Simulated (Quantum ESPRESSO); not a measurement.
# Core-hole calculation of the Al K edge in DyAlO3 (Pm-3m), part 2 of 4

Aim: the near-edge shape at the Al K edge of DyAlO3 (Pm-3m), and what the core hole does to it.

Quantum ESPRESSO 7.5; X-ray absorption near-edge structure, plane-wave PAW LDA, one-electron final states by a Lanczos continued fraction.

So far. Step 2 (Ground state of the crystal): The mesh shows a gap of 2.96 eV, so the hole is first treated in a charged cell, without the excited electron. Step 3 (Spectrum without a core hole, Al atom 2): Main maxima below 24 eV (height): 10.3 eV (2.15), 11.7 eV (2.46), 13.2 eV (2.18), 14.0 eV (2.42), 17.6 eV (1.88) and 19.2 eV (1.38). A K edge sees empty p states on the absorber.

### 6. The atom with a core hole

Level of this step: all-electron atom with a core hole and its PAW potential, LDA, scalar-relativistic (Quantum ESPRESSO).

The final state has one core electron fewer, so a PAW data set is made for an atom with that hole.

Al.lda-nl-kjpaw-1sch.ld1.in reads:

```
&input
   title='Al', zed=13., rel=1, iswitch=3, dft='PZ',
   config='1s1 2s2 2p6 3s2 3p2 3d-1'
/
&inputp
   file_pseudopw='Al.lda-nl-kjpaw-1sch.UPF', author='',
   lpaw=.true.,
   pseudotype=3,
   lloc=2,
   which_augfun='PSQ',
   rmatch_augfun_nc=.true.,
   nlcc=.true.,
   new_core_ps=.true.,
   rcore=1.8,
   tm=.true.,
   zval=4,
   lgipaw_reconstruction=.true., use_paw_as_gipaw=.true.
/
5
3S  1  0  2.00  0.00  1.50  1.90  0.0
3S  1  0  0.00  6.00  1.50  1.90  0.0
3P  2  1  2.00  0.00  1.50  1.90  0.0
3P  2  1  0.00  3.50  1.50  1.90  0.0
3D  3  2  0.00  1.00  1.90  1.90  0.0
```

Run with:

```sh
> ld1.x < Al.lda-nl-kjpaw-1sch.ld1.in > Al.lda-nl-kjpaw-1sch.ld1.out
```

What it wrote:

```text
     [... banner and references ...]
PAW data will be used for GIPAW calculation
     --------------------------- All-electron run ----------------------------

     Al
     scalar relativistic calculation

     atomic number is 13.00
     dft =PZ   lsd =0 sic =0 latt =0  beta=0.20 tr2=1.0E-14
     Exchange-correlation= PZ
                           (   1   1   0   0   0   0   0)
     mesh =1135 r(mesh) = 100.48924 a.u. xmin = -7.00 dx = 0.01250
     1 Ry =  13.60569312 eV, c = 137.03599908

     n l     nl                  e(Ry)          e(Ha)          e(eV)
     1 0     1S 1( 1.00)      -120.0221       -60.0110     -1632.9833
     2 0     2S 1( 2.00)        -9.6753        -4.8377      -131.6398
     2 1     2P 1( 6.00)        -7.0820        -3.5410       -96.3550
[...]
final scf error:  7.7E-15 reached in  27 iterations

     Etot =    -368.483799 Ry,    -184.241899 Ha,   -5013.477488 eV

     Ekin =     368.369951 Ry,     184.184976 Ha,    5011.928511 eV
     Encl =    -901.648541 Ry,    -450.824271 Ha,  -12267.553359 eV
     Eh   =     193.683317 Ry,      96.841659 Ha,    2635.195779 eV
     Exc  =     -28.888526 Ry,     -14.444263 Ha,    -393.048418 eV

     normalization and overlap integrals

     s(1S/1S) =  1.000000  <r> =   0.1179  <r2> =    0.0187  r(max) =   0.0779
     s(1S/2S) = -0.000713
     s(1S/3S) = -0.000202
     s(2S/2S) =  1.000000  <r> =   0.5898  <r2> =    0.4157  r(max) =   0.4712
     s(2S/3S) = -0.000104
     s(2P/2P) =  1.000000  <r> =   0.5405  <r2> =    0.3685  r(max) =   0.3906
     s(2P/3P) = -0.000071
     s(3S/3S) =  1.000000  <r> =   2.2119  <r2> =    5.7116  r(max) =   1.8177
     s(3P/3P) =  1.000000  <r> =   2.7694  <r2> =    9.2335  r(max) =   2.1384

[...]
final scf error:  7.7E-15 reached in  27 iterations

     Etot =    -368.483799 Ry,    -184.241899 Ha,   -5013.477488 eV

     Ekin =     368.369951 Ry,     184.184976 Ha,    5011.928511 eV
     Encl =    -901.648541 Ry,    -450.824271 Ha,  -12267.553359 eV
     Eh   =     193.683317 Ry,      96.841659 Ha,    2635.195779 eV
     Exc  =     -28.888526 Ry,     -14.444263 Ha,    -393.048418 eV

     normalization and overlap integrals

     s(1S/1S) =  1.000000  <r> =   0.1179  <r2> =    0.0187  r(max) =   0.0779
     s(1S/2S) = -0.000713
     s(1S/3S) = -0.000202
     s(2S/2S) =  1.000000  <r> =   0.5898  <r2> =    0.4157  r(max) =   0.4712
     s(2S/3S) = -0.000104
     s(2P/2P) =  1.000000  <r> =   0.5405  <r2> =    0.3685  r(max) =   0.3906
     s(2P/3P) = -0.000071
     s(3S/3S) =  1.000000  <r> =   2.2119  <r2> =    5.7116  r(max) =   1.8177
     s(3P/3P) =  1.000000  <r> =   2.7694  <r2> =    9.2335  r(max) =   2.1384

     ------------------------ End of All-electron run ------------------------

     ---------------------- Testing the pseudopotential ----------------------

     Al
     scalar relativistic calculation

     atomic number is 13.00   valence charge is  4.00
     dft = SLA  PZ   NOGX NOGC   lsd =0 sic =0 latt =0  beta=0.20 tr2=1.0E-14
     mesh =1135 r(mesh) = 100.48924 xmin = -7.00 dx = 0.01250

     n l     nl             e AE (Ry)        e PS (Ry)    De AE-PS (Ry)
     1 0     3S   1( 2.00)       -0.76511       -0.76512        0.00000
     2 1     3P   1( 2.00)       -0.31467       -0.31467        0.00000

     eps = 9.0E-16  iter =  3

     Etot =    -368.483799 Ry,    -184.241899 Ha,   -5013.477488 eV
     Etotps =   -33.854001 Ry,     -16.927001 Ha,    -460.607151 eV

     Ekin =      10.385274 Ry,       5.192637 Ha,     141.298852 eV
     Encl =     -21.201173 Ry,     -10.600586 Ha,    -288.456650 eV
     Ehrt =       5.850422 Ry,       2.925211 Ha,      79.599050 eV
     Ecxc =     -28.888525 Ry,     -14.444262 Ha,    -393.048403 eV
     (Ecc =      -0.391653 Ry,      -0.195827 Ha,      -5.328711 eV)

     ---------------------- End of pseudopotential test ----------------------
```

Run time: 0.97 s. Hardware: 1 MPI rank of Intel Xeon 6975P-C (Granite Rapids), shared host; peak memory 0.12 GiB.

Removing the core electron and adding it to the valence shell costs the free atom 1565.2 eV.

### 7. Supercell with FCH, Al atom 2

The holes are 5.2 Å apart. The excited electron is left out and a uniform background balances the charge.

scf.in reads:

```
&control
   calculation='scf', prefix='x', pseudo_dir='../pp', outdir='tmp', tprnfor=.true.
/
&system
   ibrav=0, nat=10, ntyp=4, nbnd=36
   ecutwfc=47, ecutrho=360
   occupations='fixed'
   tot_charge=1
/
&electrons
   conv_thr=1.0e-07, electron_maxstep=120
   mixing_beta=0.5
/
ATOMIC_SPECIES
Dy 1.0 Dy.lda-spdn-kjpaw.UPF
Al0 1.0 Al.lda-nl-kjpaw-1sch.UPF
Al 1.0 Al.lda-nl-kjpaw.UPF
O 1.0 O.lda-n-kjpaw.UPF
CELL_PARAMETERS angstrom
  3.71124700 0.00000000 3.71124700
  0.00000000 3.71124700 3.71124700
  -3.71124700 0.00000000 3.71124700
ATOMIC_POSITIONS crystal
Dy   0.00000000 0.00000000 0.00000000
Dy   0.50000000 0.00000000 0.50000000
Al0  0.25000000 0.50000000 0.75000000
Al   0.75000000 0.50000000 0.25000000
O    0.00000000 0.50000000 0.00000000
O    0.50000000 0.50000000 0.50000000
O    0.50000000 0.00000000 0.00000000
O    0.00000000 0.00000000 0.50000000
O    0.00000000 0.50000000 0.50000000
O    0.50000000 0.50000000 0.00000000
K_POINTS automatic
5 5 5 0 0 0
```

Run with:

```sh
> OMP_NUM_THREADS=1 mpirun --oversubscribe --bind-to none -np 4 pw.x -nk 4 -in scf.in > scf.out
```

What it wrote:

```text
     [... banner and references ...]
[banner, memory and clock lines left out]
using ibrav=0 with symmetry is DISCOURAGED, use correct ibrav instead

     G-vector sticks info

     bravais-lattice index     =            0
     lattice parameter (alat)  =       9.9182  a.u.
     unit-cell volume          =     689.9000 (a.u.)^3
     number of atoms/cell      =           10
     number of atomic types    =            4
     number of electrons       =        64.00
     number of Kohn-Sham states=           36
     kinetic-energy cutoff     =      47.0000  Ry
     charge density cutoff     =     360.0000  Ry
     scf convergence threshold =      1.0E-07
     mixing beta               =       0.5000
     number of iterations used =            8  plain     mixing
     Exchange-correlation= SLA  PZ   NOGX NOGC
                           (   1   1   0   0   0   0   0)

     celldm(1)=   9.918220  celldm(2)=   0.000000  celldm(3)=   0.000000
     celldm(4)=   0.000000  celldm(5)=   0.000000  celldm(6)=   0.000000

     crystal axes: (cart. coord. in units of alat)
               a(1) = (   0.707107   0.000000   0.707107 )
               a(2) = (   0.000000   0.707107   0.707107 )
               a(3) = (  -0.707107   0.000000   0.707107 )

     reciprocal axes: (cart. coord. in units 2 pi/alat)
               b(1) = (  0.707107 -0.707107  0.707107 )
               b(2) = (  0.000000  1.414214 -0.000000 )
               b(3) = ( -0.707107 -0.707107  0.707107 )

     PseudoPot. #1 for Dy:     Pseudo is Projector augmented-wave + core cor, Zval = 11.0

     PseudoPot. #2 for Al:     Pseudo is Projector augmented-wave + core cor, Zval =  4.0

[...]
Davidson diagonalization with overlap
     ethr =  2.92E-10,  avg # of iterations =  5.5

     total energy              =   -1461.80014373 Ry
     estimated scf accuracy    <       0.00000014 Ry

     iteration # 16     ecut=    47.00 Ry     beta= 0.50
     Davidson diagonalization with overlap
     ethr =  2.21E-10,  avg # of iterations =  3.7

     End of self-consistent calculation

          k = 0.0000 0.0000 0.0000 (  3719 PWs)   bands (ev):

   -34.8861 -34.8523 -10.7396 -10.7396 -10.7396 -10.5339 -10.5339 -10.5339
    -8.0900  -6.1128  -6.1128  -6.1128  -5.1844  -5.1844   1.8319   5.1322
     5.1322   5.1322   6.9663   6.9663   6.9663   8.8327   8.8327   9.5134
     9.5134   9.5134  10.2533  10.2533  10.2533  10.9721  10.9721  10.9721
    14.3131  14.3131  16.1404  16.1936

     [... bands of 9 further k-points ...]

     highest occupied, lowest unoccupied level (ev):    10.9721   14.3131

!    total energy              =   -1461.80014375 Ry
     total all-electron energy =    -50350.536792 Ry
     estimated scf accuracy    <          9.2E-09 Ry

     The total energy is the sum of the following terms:
     one-electron contribution =     -20.95314563 Ry
     hartree contribution      =      58.01910264 Ry
     xc contribution           =    -172.32331810 Ry
     ewald contribution        =    -318.04830867 Ry
     one-center paw contrib.   =   -1008.49447399 Ry

     convergence has been achieved in  16 iterations

     Forces acting on atoms (cartesian axes, Ry/au):

     atom    1 type  1   force =     0.00000000    0.00000000   -0.00000000
     atom    2 type  1   force =    -0.00000000    0.00000000    0.00000000
     atom    3 type  2   force =     0.00000000    0.00000000    0.00000000
[...]
atom    9 type  4   force =     0.00000000   -0.00000000    0.07699546
     atom   10 type  4   force =     0.00000000   -0.00000000   -0.07699546

     Total force =     0.188600     Total SCF correction =     0.000071

     XML data file, charge density, pseudopotentials, collected wavefunctions
```

Elapsed: 17 s, on 4 MPI ranks; peak memory 0.17 GiB.

Energy with the hole: -685053.952 eV, cores included.

### 8. Spectrum with FCH, Al atom 2

The Lanczos recursion gives the spectrum without computing empty bands; each polarisation needs a run of its own on the full k mesh. xe0 is set between filled and empty states, and states below it are cut. The file of filecore holds the core orbital, taken from the hole-free data set.

xspectra.in reads:

```
&input_xspectra
   calculation='xanes_dipole', edge='K'
   prefix='x', outdir='tmp', xiabs=2, xe0=12.6426
   xonly_plot=.false., x_save_file='xanes.sav'
   xniter=3000, xcheck_conv=20, xerror=0.005
   xcoordcrys=.false., xepsilon(1)=1, xepsilon(2)=0, xepsilon(3)=0
/
&plot
   xnepoint=413, xemin=-10, xemax=45, terminator=.true., cut_occ_states=.true.
   xgamma=0.4
/
&pseudos
   filecore='../Al.wfc'
/
&cut_occ
   cut_desmooth=0.1, cut_stepl=0.05, cut_stepu=0.05, cut_ierror=1e-5
/
6 6 6 0 0 0
```

Run with:

```sh
> OMP_NUM_THREADS=1 mpirun --oversubscribe --bind-to none -np 4 xspectra.x -nk 4 -in xspectra.in > xspectra.out
```

What it wrote:

```text
     [... banner and references ...]
Reading input_file

     calculation: xanes_dipole

     xepsilon  [cartesian coordinates]:   1.000000   0.000000   0.000000

     xonly_plot: FALSE
        => complete calculation: Lanczos + spectrum plot

     filecore (core-wavefunction file): ../Al.wfc

     main plot parameters:
        cut_occ_states: TRUE
        gamma_mode:  constant
        -> using xgamma [eV]:  0.40
        xemin [eV]: -10.00
        xemax [eV]:  45.00
        xnepoint:  413
        xe0 [eV]:  12.642600 (energy zero read in input file)

     WARNING: variable ef_r is obsolete

                      Reading SCF save directory: x.save

     tmp/x.save/

     Exchange-correlation= PZ
                           (   1   1   0   0   0   0   0)

     G-vector sticks info

                           Getting the Fermi energy

     From SCF save directory:
        ehomo [eV]:   10.9721 (highest occupied level)
        elumo [eV]:   14.3131 (lowest occupied level)
        ef    [eV]:   10.9721

     -> ef (in eV) will be written in x_save_file

                           Energy zero of the spectrum

     -> ef will NOT be used as energy zero of the spectrum
       (because xe0 read in input file)

     G-vector sticks info

     bravais-lattice index     =            0
     lattice parameter (alat)  =       9.9182  a.u.
     unit-cell volume          =     689.9000 (a.u.)^3
     number of atoms/cell      =           10
     number of atomic types    =            4
     number of electrons       =        64.00
     number of Kohn-Sham states=           36
     kinetic-energy cutoff     =      47.0000  Ry
     charge density cutoff     =     360.0000  Ry
     Exchange-correlation= PZ
                           (   1   1   0   0   0   0   0)

     celldm(1)=   9.918220  celldm(2)=   0.000000  celldm(3)=   0.000000
     celldm(4)=   0.000000  celldm(5)=   0.000000  celldm(6)=   0.000000

     crystal axes: (cart. coord. in units of alat)
               a(1) = (   0.707107   0.000000   0.707107 )
               a(2) = (   0.000000   0.707107   0.707107 )
               a(3) = (  -0.707107   0.000000   0.707107 )

     reciprocal axes: (cart. coord. in units 2 pi/alat)
               b(1) = (  0.707107 -0.707107  0.707107 )
               b(2) = (  0.000000  1.414214 -0.000000 )
               b(3) = ( -0.707107 -0.707107  0.707107 )

     PseudoPot. #1 for Dy:     Pseudo is Projector augmented-wave + core cor, Zval = 11.0

     PseudoPot. #2 for Al:     Pseudo is Projector augmented-wave + core cor, Zval =  4.0

     PseudoPot. #3 for Al:     Pseudo is Projector augmented-wave + core cor, Zval =  3.0

     ../pp/O.lda-n-kjpaw.UPF
     Pseudo is Projector augmented-wave + core cor, Zval =  6.0
     Shape of augmentation charge: PSQ
     Using radial grid of 1095 points,  4 beta functions with:
                l(1) =   0
                l(2) =   0
                l(3) =   1
                l(4) =   1
     Q(r) pseudized with 0 coefficients

     atomic species   valence    mass     pseudopotential
     Dy               11.00     1.00000     Dy( 1.00)
     Al0               4.00     1.00000     Al( 1.00)
     Al                3.00     1.00000     Al( 1.00)
     O                 6.00     1.00000     O ( 1.00)

     48 Sym. Ops., with inversion, found

   Cartesian axes

     site n.     atom                  positions (alat units)
         1        Dy     tau(   1) = (   0.0000000   0.0000000   0.0000000  )
         2        Dy     tau(   2) = (   0.0000000   0.0000000   0.7071068  )
         3        Al0    tau(   3) = (  -0.3535534   0.3535534   1.0606602  )
         4        Al     tau(   4) = (   0.3535534   0.3535534   1.0606602  )
         5        O      tau(   5) = (   0.0000000   0.3535534   0.3535534  )
         6        O      tau(   6) = (   0.0000000   0.3535534   1.0606602  )
         7        O      tau(   7) = (   0.3535534   0.0000000   0.3535534  )
         8        O      tau(   8) = (  -0.3535534   0.0000000   0.3535534  )
         9        O      tau(   9) = (  -0.3535534   0.3535534   0.7071068  )
        10        O      tau(  10) = (   0.3535534   0.3535534   0.7071068  )

     number of k points=   216

     Number of k-points >= 100: set verbosity='high' to print them.

     Dense  grid:    79231 G-vectors     FFT dimensions: (  60,  60,  60)

     Smooth grid:    30155 G-vectors     FFT dimensions: (  48,  45,  48)

     The potential is recalculated from file :
     tmp/x.save/charge-density

     Starting wfcs are   58 atomic wfcs
     Checking if some PAW data can be deallocated...

               Reading core wavefunction file for the absorbing atom

     ../Al.wfc successfully read

                              Attributing the PAW radii
                     for the absorbing atom [units: Bohr radius]

        PAW proj 1: r_paw(l= 0)= 2.85  (1.5*r_cut)
        PAW proj 2: r_paw(l= 0)= 2.85  (1.5*r_cut)
        PAW proj 3: r_paw(l= 1)= 2.85  (1.5*r_cut)
        PAW proj 4: r_paw(l= 1)= 2.85  (1.5*r_cut)

        NB: The calculation will not necessary use all these r_paw values.
            - For a edge in the electric-dipole approximation,
              only the r_paw(l=1) values are used.
            - For a K edge in the electric-quadrupole approximation,
              only the r_paw(l=2) values are used.

            - For a L2 or L3 edge in the electric-quadrupole approximation,

              all projectors (s, p and d) are used.

                          Starting XANES calculation
                     in the electric dipole approximation

     Method of calculation based on the Lanczos recursion algorithm
        - STEP 1: Construction of a kpoint-dependent Lanczos basis,
          in which the Hamiltonian is tridiagonal (each 'iter'
          corresponds to the calculation of one more Lanczos vector)
        - STEP 2: Calculation of the cross-section as a continued fraction
          averaged over the k-points.

     ... Begin STEP 1 ...

        Radial transition matrix element(s) used in the calculation of the
        initial vector of the Lanczos basis (|tilde{phi}_abs> normalized)
        | For PAW proj. (l=1) #1: radial matrix element =   0.026636768
        | For PAW proj. (l=1) #2: radial matrix element =   0.041269511

NB: the    54 k-point are not all listed below because npool=  4
        |-------------------------------------------------------------
        ! k-point #     1:  ( 0.0000,  0.0000,  0.0000),  0.0093,   1
        |-------------------------------------------------------------
 okvan= T
        |   Norm of the initial Lanczos vector: 0.27067266E-01
        |   Estimated error at iter     20:   1.00695623
        |   Estimated error at iter     40:   0.54926170
        |   Estimated error at iter     60:   0.42039513
        |   Estimated error at iter     80:   0.09406772
        !   => CONVERGED at iter    100 with error=  0.00011909
        |-------------------------------------------------------------
        ! k-point #     2:  (-0.1179, -0.1179,  0.1179),  0.0093,   1
        |-------------------------------------------------------------
 okvan= T
        |   Norm of the initial Lanczos vector: 0.27067792E-01
        |   Estimated error at iter     20:   1.00717675
[...]
!   => CONVERGED at iter    380 with error=  0.00337807
        |-------------------------------------------------------------
     [... 51 further k-points ...]
        ! k-point #    54:  (-0.4714, -0.2357,  0.7071),  0.0093,   1
        |-------------------------------------------------------------
 okvan= T
        |   Norm of the initial Lanczos vector: 0.27067787E-01
[...]
|   Estimated error at iter    320:   0.02046466
        |   Estimated error at iter    340:   0.01889838
        |   Estimated error at iter    360:   0.01387698
        !   => CONVERGED at iter    380 with error=  0.00418352

     Results of STEP 1 successfully written in x_save_file
     x_save_file name:
     ->  xanes.sav
     x_save_file version:  2

     ... End STEP 1 ...

     ... Begin STEP 2 ...

     The spectrum is calculated using the following parameters:
        xe0 [eV]:   12.6426
        the occupied states are elimintate from the spectrum
        xemin [eV]: -10.00
        xemax [eV]:  45.00
        xnepoint:  413
        constant broadening parameter [eV]:    0.400
        Core level energy [eV]:  -1559.
         (from electron binding energy of neutral atoms in X-ray data booklet)

     Cross-section successfully written in xanes.dat

     ... End STEP 2 ...

                                END JOB XSpectra
```

The job ended after 45 s (4 MPI ranks; peak memory 0.14 GiB).

The Al K spectrum, Al atom 2, full core hole (charged cell) (energy from the lowest empty level; intensity scaled to a mean of 1 over the first 20 eV; the points at xe0, where the cut of filled states can leave a spike, are interpolated):

```
E (eV)  intensity
 -2.00       0.02
 -1.25       0.03
 -0.50       0.03
  0.25       0.04
  1.00       0.06
  1.75       0.09
  2.50       0.15
  3.25       0.19
  4.00       0.26
  4.75       0.35
  5.50       0.83
  6.25       1.65
  7.00       2.31
  7.75       4.21
  8.50       4.45
  9.25       1.54
 10.00       0.96
 10.75       0.87
 11.50       0.82
 12.25       1.11
 13.00       1.06
 13.75       0.55
 14.50       0.60
 15.25       0.53
 16.00       0.83
 16.75       0.85
 17.50       0.75
 18.25       0.79
 19.00       0.58
 19.75       0.42
 20.50       0.36
 21.25       0.43
 22.00       0.51
 22.75       0.65
 23.50       0.81
 24.25       0.67
 25.00       0.48
 25.75       0.53
 26.50       0.54
 27.25       0.58
 28.00       0.74
 28.75       0.69
 29.50       0.58
 30.25       0.49
 31.00       0.57
 31.75       0.66
```

Main maxima below 24 eV (height): 8.2 eV (4.90), 12.8 eV (1.18), 16.4 eV (0.91) and 23.6 eV (0.82). 

The hole costs E(hole) − E(ground) = 1550.99 eV, and the lowest empty level of the hole cell lies at 14.31 eV, which puts the zero at 1565.31 eV. One term is added: -13.88 eV, since the hole is spin-paired here and a spin-polarised one costs that much less in the free atom (computed apart). The photon energy is then 1551.43 eV. The tabulated edge of the element is 1559 eV. The functional and the charged cell's background leave an error in such absolute values: in the free atom LDA prices this hole 7.2 eV below PBE (computed apart), and PBE is itself good to a few eV.

[end of part 2 of 4]

[Banner, clock and machine lines of the logs are left out without a mark of their own.]

[Logs are printed without paths, hosts, clocks, repeated set-up lines and the standing remarks that a program may print on its own settings, such as how far it seeks lower states.]

[Hosts, paths, dates, database ids (printed as entryN), source tags and the programs' standing remarks are cut or masked in the printed files.]

[Lists of maxima count a maximum above −3 eV only where it reaches 4 % of the highest in the window and stands out from its surroundings by 2 % of it (1.5 % where it reaches 55 %); shoulders and weaker maxima are passed over, and of the rest the first, up to two pre-edge ones and the few strongest are named.]
